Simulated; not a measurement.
# From HSE06 to G0W0: HgS (P3_221), part 2 of 2

How far does one-shot GW move the HSE06 gap of HgS (P3_221)?

HSE06, then G0W0 on it, plane waves, PAW. Known limits of the many-body steps: finite bands, screening cutoff and k mesh; no spin-orbit coupling in G0W0; d shells not analysed.

So far. Step 2 (The starting point: HSE06): Over mesh and listed points the gap is 2.606 eV, from k = (0.000, 0.000, 0.300) to k = Γ. The least direct gap found is 2.631 eV, at k = Γ. On the 6×6×2 mesh alone the same run gives 2.626 eV, so that mesh misses an edge of HSE06: 2.626 − 2.606 = +0.020 eV.

In doubt: masses and optical values from hybrid runs of this build are listed as unsure (step 3), which bears on the screening that GW takes from such a start.

## Step 3: The quasiparticle correction

G0W0 replaces the xc potential by a self-energy built once from the orbitals of the start. Levels are corrected in the window of bands that the input names, at points of the mesh.

This step: G0W0 on HSE06, plane waves, PAW.

input.yaml

```yaml
crystal:
  lattice:
    - [4.4307081365, 0.0, 0.0]
    - [-2.2153540683, 3.837105803, 0.0]
    - [0.0, 0.0, 9.745591]
  atoms:
    - { symbol: Hg, position: [0.24155, 0.0, 0.66666667] }
    - { symbol: Hg, position: [0.75845, 0.75845, 0.0] }
    - { symbol: Hg, position: [0.0, 0.24155, 0.33333333] }
    - { symbol: S, position: [0.543488, 0.0, 0.16666667] }
    - { symbol: S, position: [0.456512, 0.456512, 0.5] }
    - { symbol: S, position: [0.0, 0.543488, 0.83333333] }
kpoints:
  mp_grid: { grid: [6, 6, 2] }
hamiltonian:
  xc: hse06
scf:
  occupations: { method: fixed }
gw:
  n_empty_bands: 457
  ecut_chi: 114
  qp_bands: [v2, c2]
  qp_kpoints: band_edges
  screening: { model: contour_deformation }
```

Launch:

```bash
dft run input.yaml --threads 3 --pin off --max-ram 64512MiB --backend cuda --events-out ev --progress --plain --runs-dir out --devices 1 --max-vram 24GiB  # rebuilt from the run's record
```

Numbers of over 12 decimals in the logs are rounded to 6 here.

The log of the run:

```text
GPUs: using 1 of 1 available (devices: 1).
[...]
GPU FFT provider: cuFFT
GPU libraries: cuBLAS 13.8.2, cuFFT 12.4.0, cuSOLVER 12.3.4
Crystal: 6 atoms, lattice volume = 165.686 Å³
Basis set: ecut = 420 eV, 3267 PW (Γ)
Bands: 47, of which v1, the nominal top of the filled ones, is band 39 counted from 1 (38 counted from 0)
Symmetry: 6 space group operations
[...]
k-points: 14 of 72 (time reversal used)
[...]
GPU buffer pool allocated for 64800 grid points (all kernels)
[...]
SCF iter   1: F=—  HF=-44147.462944 eV  |F-HF|=—  |Δ(HF+E_count)|=         —  Δρ=2.53e-3  dr2=8.68e-3  ethr=1.77e-3  ⟨swp⟩=9.1  Hψ=2986  notcnv=0
[...]
SCF iter   3: F=-44147.462559 eV  HF=-44147.462360 eV  |F-HF|=1.99e-4  |Δ(HF+E_count)|=   1.86e-4  Δρ=4.42e-4  dr2=1.11e-4  ethr=1.42e-7  ⟨swp⟩=2.0  Hψ=3340  notcnv=0
SCF 1 stopped early in 3 iterations: F = -44147.462559 eV  dr2 = 1.11e-4
[...]
GPU FFT provider: cuFFT
GPU libraries: cuBLAS 13.8.2, cuFFT 12.4.0, cuSOLVER 12.3.4
[...]
GPU buffer pool allocated for 64800 grid points (all kernels)
[...]
Frozen-core exchange: fock
SCF iter   1: F=—  HF=-44159.022355 eV  |F-HF|=—  |Δ(HF+E_count)|=         —  Δρ=7.71e-3  dr2=7.45e-2  ethr=1.43e-6  ⟨swp⟩=6.4  Hψ=3244  notcnv=0
[...]
SCF iter   6: F=-44159.024261 eV  HF=-44159.024262 eV  |F-HF|=4.29e-7  |Δ(HF+E_count)|=   1.48e-5  Δρ=2.87e-5  dr2=4.78e-6  ethr=6.31e-8  ⟨swp⟩=3.0  Hψ=1827  notcnv=0
SCF 2 stopped early in 6 iterations: F = -44159.024261 eV  dr2 = 4.78e-6
[...]
hybrid outer 1: dexx = +3.170e-2 eV, tail = 8.43e-5 eV
GPU FFT provider: cuFFT
GPU libraries: cuBLAS 13.8.2, cuFFT 12.4.0, cuSOLVER 12.3.4
GPU buffer pool allocated for 64800 grid points (all kernels)
[...]
Frozen-core exchange: fock
SCF iter   1: F=—  HF=-44159.024342 eV  |F-HF|=—  |Δ(HF+E_count)|=         —  Δρ=5.65e-5  dr2=1.96e-6  ethr=5.41e-7  ⟨swp⟩=3.0  Hψ=1645  notcnv=0
[...]
SCF iter   3: F=-44159.024342 eV  HF=-44159.024342 eV  |F-HF|=1.43e-8  |Δ(HF+E_count)|=   4.62e-7  Δρ=2.68e-6  dr2=1.88e-8  ethr=2.00e-10  ⟨swp⟩=4.8  Hψ=1967  notcnv=0  defer=1
SCF 3 converged in 3 iterations: F = -44159.024342 eV  dr2 = 1.88e-8
[...]
NSCF: frozen V_eff on 14 k-points
Exchange-term sweep: 0 of 14 (spin, k) points
Exchange-term sweep: 1 of 14 (spin, k) points
Exchange-term sweep: 2 of 14 (spin, k) points
Exchange-term sweep: 3 of 14 (spin, k) points
Exchange-term sweep: 4 of 14 (spin, k) points
Exchange-term sweep: 5 of 14 (spin, k) points
Exchange-term sweep: 6 of 14 (spin, k) points
Exchange-term sweep: 7 of 14 (spin, k) points
Exchange-term sweep: 8 of 14 (spin, k) points
Exchange-term sweep: 9 of 14 (spin, k) points
Exchange-term sweep: 10 of 14 (spin, k) points
Exchange-term sweep: 11 of 14 (spin, k) points
Exchange-term sweep: 12 of 14 (spin, k) points
Exchange-term sweep: 13 of 14 (spin, k) points
Exchange-term sweep: 14 of 14 (spin, k) points
G₀W₀ screening: q 1/14
[... further progress lines ...]
[...]
Free energy (F): -44159.024342 eV
Frozen-core exchange: fock
[...]
Internal energy: -44159.024342 eV  (E = F + TS)
E sigma→0 (E₀):  -44159.024342 eV
Fermi energy:    5.790851 eV
[...]
--- Band table (eV; the first three rows and the last of 14) ---
  k-point 0: bands = [... 35 lower, 4.6368, 5.6621, 5.7849, 5.7849, 8.4164, 10.2933, 10.2933]
  k-point 1: bands = [... 35 lower, 4.7239, 5.7322, 5.7909, 5.7909, 9.3149, 9.3149, 9.9754]
  k-point 2: bands = [... 35 lower, 4.8117, 5.2814, 5.5078, 5.7321, 8.8550, 10.5424, 10.7512]
  k-point 13: bands = [... 35 lower, 4.0809, 4.4249, 4.4249, 5.3130, 9.9793, 10.4250, 10.4250]
  guard bands above this table: 5 of the run's 47 bands. The solve was not asked for them (output.publish_guard_bands: true or output.eigenvalues: true publishes all)
--- G₀W₀: contour deformation, 7 samples at zero and on the imaginary axis and 1 off it, 72 q-points, 457 empty bands' worth ---
  eigenvalues of the whole cell's RPA ε∞ on this k-mesh (on a slab, of 1 + 4πα/V) = 4.4235, 4.4235, 5.7756; static W/v taken at q = 0 is 0.201026
  gw.qp_kpoints: band_edges: 14 of 14 stored k-points solved, in 1 pass; an edge of the gap read off the rows below is read off those points alone
    ik  band        ε_KS         Σx   Σc(E_QP)       V_xc       Z   E_QP_lin       E_QP  E_QP is
     0    38      5.7849   -19.7997     2.2317   -17.3576  0.7676     5.5737     5.5744  root
     0    39      5.7849   -19.7997     2.2317   -17.3576  0.7676     5.5737     5.5744  root
     0    40      8.4164   -13.5343    -2.9094   -16.7629  0.8051     8.7364     8.7355  root
     0    41     10.2933    -8.7160    -3.5255   -12.3952  0.8104    10.4473    10.4469  root
     1    38      5.7909   -19.9565     2.2391   -17.5061  0.7681     5.5789     5.5796  root
     1    39      5.7909   -19.9565     2.2391   -17.5061  0.7681     5.5789     5.5796  root
     1    40      9.3149   -12.4417    -3.3108   -16.0695  0.8001     9.6330     9.6320  root
     1    41      9.3149   -12.4417    -3.3108   -16.0695  0.8001     9.6330     9.6320  root
     2    38      5.5078   -19.4487     2.3141   -16.9135  0.7646     5.2859     5.2867  root
     2    39      5.7321   -19.4860     2.2283   -17.0373  0.7668     5.5110     5.5117  root
     2    40      8.8550   -12.3164    -3.1896   -15.7950  0.8040     9.1448     9.1440  root
     2    41     10.5424   -10.7177    -3.7729   -14.7971  0.7939    10.8501    10.8489  root
     3    38      5.4761   -19.0094     2.3346   -16.4527  0.7619     5.2531     5.2539  root
     3    39      5.7302   -19.8810     2.2167   -17.4464  0.7691     5.5115     5.5122  root
     3    40      9.5302   -12.0739    -3.4476   -15.8401  0.7990     9.8499     9.8488  root
     3    41      9.6128   -11.7855    -3.4617   -15.5452  0.7993     9.9118     9.9108  root
     4    38      5.3143   -19.5178     2.3016   -16.9917  0.7655     5.0890     5.0898  root
     4    39      5.5337   -19.3331     2.2393   -16.8587  0.7667     5.2979     5.2987  root
     4    40      9.5200   -10.6578    -3.4416   -14.3858  0.8040     9.8072     9.8063  root
     4    41      9.9617   -10.4543    -3.6346   -14.3587  0.8010    10.2323    10.2315  root
     5    38      5.2922   -18.7743     2.3057   -16.2394  0.7619     5.0621     5.0629  root
     5    39      5.4939   -19.4555     2.2502   -16.9771  0.7668     5.2649     5.2656  root
     5    40      9.4061   -11.2801    -3.4708   -15.0591  0.8041     9.7153     9.7143  root
     5    41      9.8719    -9.8052    -3.5531   -13.6018  0.8048    10.1161    10.1155  root
     6    38      5.2538   -19.6226     2.3018   -17.0972  0.7660     5.0295     5.0303  root
     6    39      5.3893   -19.3034     2.2655   -16.7991  0.7661     5.1497     5.1505  root
     6    40      9.0907    -8.9408    -3.3591   -12.5084  0.8147     9.2996     9.2992  root
     6    41     10.0898   -10.9122    -3.6661   -14.8941  0.7990    10.4067    10.4055  root
     7    38      5.3341   -19.0657     2.2649   -16.5611  0.7648     5.0935     5.0944  root
     7    39      5.3600   -19.0958     2.2263   -16.6456  0.7655     5.1354     5.1361  root
     7    40      9.2219   -11.0267    -3.4026   -14.7251  0.8068     9.5185     9.5177  root
     7    41      9.9693   -10.8902    -3.5421   -14.7717  0.7966    10.3100    10.3087  root
     8    38      5.0605   -19.0191     2.2382   -16.5330  0.7664     4.8116     4.8126  root
     8    39      5.6181   -19.3815     2.2355   -16.9195  0.7666     5.3910     5.3917  root
     8    40      9.6058   -11.5509    -3.5067   -15.3433  0.7996     9.8923     9.8915  root
     8    41     10.1553   -10.7128    -3.6997   -14.7483  0.7960    10.4925    10.4912  root
     9    38      5.2438   -18.9911     2.2855   -16.4676  0.7641     5.0049     5.0058  root
     9    39      5.4645   -19.3173     2.2643   -16.8223  0.7665     5.2331     5.2339  root
     9    40      9.6057   -11.0139    -3.5281   -14.8311  0.8021     9.8957     9.8948  root
     9    41      9.8946   -10.9512    -3.6353   -14.8793  0.8009    10.1884    10.1874  root
[...]
11    38      5.0299   -18.8376     2.2989   -16.2969  0.7632     4.7871     4.7881  root
    11    39      5.3801   -19.2386     2.1865   -16.8130  0.7682     5.1401     5.1410  root
    11    40      9.5742   -10.2900    -3.5307   -14.0908  0.8059     9.8450     9.8443  root
    11    41     10.0110   -10.3899    -3.6024   -14.3008  0.7995    10.3205    10.3195  root
    12    38      5.2346   -19.2805     2.1588   -16.8926  0.7687     5.0048     5.0056  root
    12    39      5.2346   -19.2805     2.1588   -16.8926  0.7687     5.0048     5.0056  root
    12    40      9.7728    -9.5111    -3.6631   -13.4163  0.8105    10.0155    10.0149  root
    12    41      9.9176    -9.7127    -3.6658   -13.6610  0.8041    10.2009    10.2000  root
    13    38      4.4249   -18.1054     2.5073   -15.3443  0.7528     4.1699     4.1712  root
    13    39      5.3130   -19.1078     2.1171   -16.7251  0.7711     5.0463     5.0474  root
    13    40      9.9793   -10.0605    -3.5685   -13.9328  0.8005    10.2841    10.2831  root
    13    41     10.4250   -11.2779    -3.8125   -15.4342  0.7914    10.7704    10.7689  root
```

The job ended after 1.8 min (1 × NVIDIA H100 80GB HBM3 (shared by 3 runs) with 3 threads of AMD EPYC 7R13 (Zen 3), shared host; peak memory 2.5 GiB; 2.4 min of CPU time).

This step gave:

```yaml
bands_summed: 496
rpa_eps_infinity_on_this_mesh_eigenvalues: 4.423, 4.423, 5.776
plane_waves_in_the_screening_matrix: 461
q_points_in_the_mesh: 72
g0w0_gap_over_the_corrected_points: 3.156 eV
k_of_the_valence_top: 0, 0, -0.5
k_of_the_conduction_bottom: 0, 0, 0
starting_gap_on_the_mesh: 2.626 eV
z_at_the_valence_top: 0.7681
z_at_the_conduction_bottom: 0.8051
least_direct_g0w0_gap_over_the_corrected_points: 3.161 eV
```

Over all 14 irreducible mesh points the G0W0 gap is 3.156 eV, from k = (0.000, 0.000, -0.500) to k = Γ. The HSE06 gap of this run on the mesh is 2.626 eV. The two states that bound the G0W0 gap lie that far apart at the start, so the correction of the gap is 3.156 − 2.626 = +0.530 eV.

Labels follow the order of the start: v1 is the top filled band, c1 the lowest empty one; levels that stay degenerate share a row, the window can cut a multiplet, doubted levels are not marked in this list, bands outside the window were not corrected, and the list may be a part of the corrected levels. Levels before and after the correction, in eV, zero at the valence-band top of each column:

```csv
,conduction bottom,valence top
HSE06,2.63,0.00
G0W0,3.16,0.00
```

```csv
,level,occupation,energy (eV)
HSE06,Γ v2-v1,2,-0.006
HSE06,Γ c1,0,2.626
HSE06,Γ c2,0,4.502
HSE06,(0 0 -0.5) v2-v1,2,0.000
HSE06,(0 0 -0.5) c1-c2,0,3.524
G0W0,Γ v2-v1,2,-0.005
G0W0,Γ c1,0,3.156
G0W0,Γ c2,0,4.867
G0W0,(0 0 -0.5) v2-v1,2,0.000
G0W0,(0 0 -0.5) c1-c2,0,4.052
```

The parts of the quasiparticle energy for the two states that bound the G0W0 gap, in eV on the run's own scale (QP = start + Σx + Σc − Vxc, with Σc at the quasiparticle energy):

```csv
edge,k,band,start,Σx,Σc,Vxc,Z,QP
valence top,"(0.000, 0.000, -0.500)",38,5.791,−19.956,2.239,−17.506,0.768,5.580
conduction bottom,Γ,40,8.416,−13.534,−2.909,−16.763,0.805,8.736
```

For a hybrid start, Vxc holds its share of exact exchange.

## Step 4: The runs together

Each gap is the least one over the points named; times are wall times on shared hosts, not benchmarks. A G0W0 time includes the run's own self-consistent start. Runs with listed points see these and the mesh alone, so an edge that moves elsewhere is missed.

```csv
level,mesh,"files, cutoff","bands summed, screening",points,gap (eV),valence top,conduction bottom,least direct gap (eV),time
HSE06,6×6×2,"soft_2 PAW, 420 eV",-,mesh and listed points,2.606,"(0.000, 0.000, 0.300)",Γ,2.631,29 s
G0W0@HSE06,6×6×2,"soft_2 PAW, 420 eV","496, 114 eV",all 14 irreducible mesh points,3.156,"(0.000, 0.000, -0.500)",Γ,3.161,1.8 min
```

## Step 5: Results

| Item | Value |
| --- | --- |
| HSE06 gap over mesh and listed points | 2.606 eV, from k = (0.000, 0.000, 0.300) to k = Γ |
| G0W0@HSE06 gap over all 14 irreducible mesh points | 3.156 eV, from k = (0.000, 0.000, -0.500) to k = Γ |
| GW settings | 6×6×2 mesh, 457 empty bands, screening to 114 eV |
| known limits | finite bands, screening cutoff and k mesh; no spin-orbit coupling in G0W0; d shells not analysed |

In words: Over all 14 irreducible mesh points the G0W0 gap is 3.156 eV, from k = (0.000, 0.000, -0.500) to k = Γ. The HSE06 gap of this run on the mesh is 2.626 eV. The two states that bound the G0W0 gap lie that far apart at the start, so the correction of the gap is 3.156 − 2.626 = +0.530 eV. The valence state moves by 5.580 − 5.791 = −0.211 eV and the conduction state by 8.736 − 8.416 = +0.320 eV, on the run's own scale; how far single levels stand from their limit in bands is not shown. Over mesh and listed points, HSE06 puts the valence top at k = (0.000, 0.000, 0.300), where no G0W0 correction was computed. The G0W0 gap over the whole zone is therefore not known from this run; at its settings it can only be equal to or under the 3.156 eV found, and no correction is carried over from another point. For the start itself the gap is 2.606 eV over mesh and listed points and 2.626 eV on the mesh of the G0W0 run. No second run with other bands and screening cutoff is shown, so the distance to the basis limit is not known. On another start, G0W0@PBE runs of this series (6×6×2 mesh, soft_2 PAW; not shown as steps) give 2.625 eV with 200 bands and 57 eV, 2.657 eV with 496 bands and 114 eV and 2.667 eV with 1024 bands and 190 eV. G0W0 on other starts in this series, not shown as steps and not all at these settings: 2.657 eV on PBE (6×6×2, soft_2 PAW, 496 bands, 114 eV) and 2.563 eV on LDA (6×6×2, soft_2 PAW, 496 bands, 114 eV). Two runs of this series at another level, not shown as steps, test spin-orbit coupling. PBE+SOC against PBE: 1.686 − 1.681 = +0.005 eV, with the same mesh, set of files (read in its fully relativistic form for the spin-orbit run) and cutoff, and both edges at the same k points. The spin-orbit run sees mesh and listed points alone, so its gap is an upper bound: the coupling can move an edge off these points, the more so as this crystal has no centre of inversion, and the change over the zone, its sign included where it is small, is not known. What spin-orbit coupling does to the G0W0 levels was not computed, so no sum with the G0W0 gap is formed. The G0W0 runs are scalar-relativistic. One-shot GW is known to converge slowly in bands for compounds with shallow d shells. The cell holds Hg; the filling of the d shell and its place against the gap were not analysed here. No pair of G0W0 runs that differ in the mesh alone is shown (6×6×2 is a supercell whose nearest images lie 19 Å apart), so the error from the mesh is not known here. G0W0 is shown with one set of atomic data (soft_2 PAW), so the error from the files is not known here.

[Paths, hosts, dates, memory and timing lines, banners, echoed tables and standing remarks are left out of the program output.]

[Logs are printed without paths, hosts, clocks, repeated set-up lines and the standing remarks that a program may print on its own settings, such as how far it seeks lower states.]

[Runs of the session that timed out or met a known fault of the program may be left out.]

[Cells called generated may have been cut or substituted from an entry of the Crystallography Open Database or the Materials Project.]

[Hosts, paths, dates, database ids (printed as entryN), source tags and the programs' standing remarks are cut or masked in the printed files.]

[Where an RPA ε∞ is given, it is that of the G0W0 mesh and is not shown converged in it. Names of k-points follow the symmetry that the program found, which can be lower than the space group named. Band edges on a path are those of the sampled points; other points can move an edge, and change direct to indirect where valleys lie close.]

[Hybrid gaps are those of their k-mesh and are not shown converged in it.]
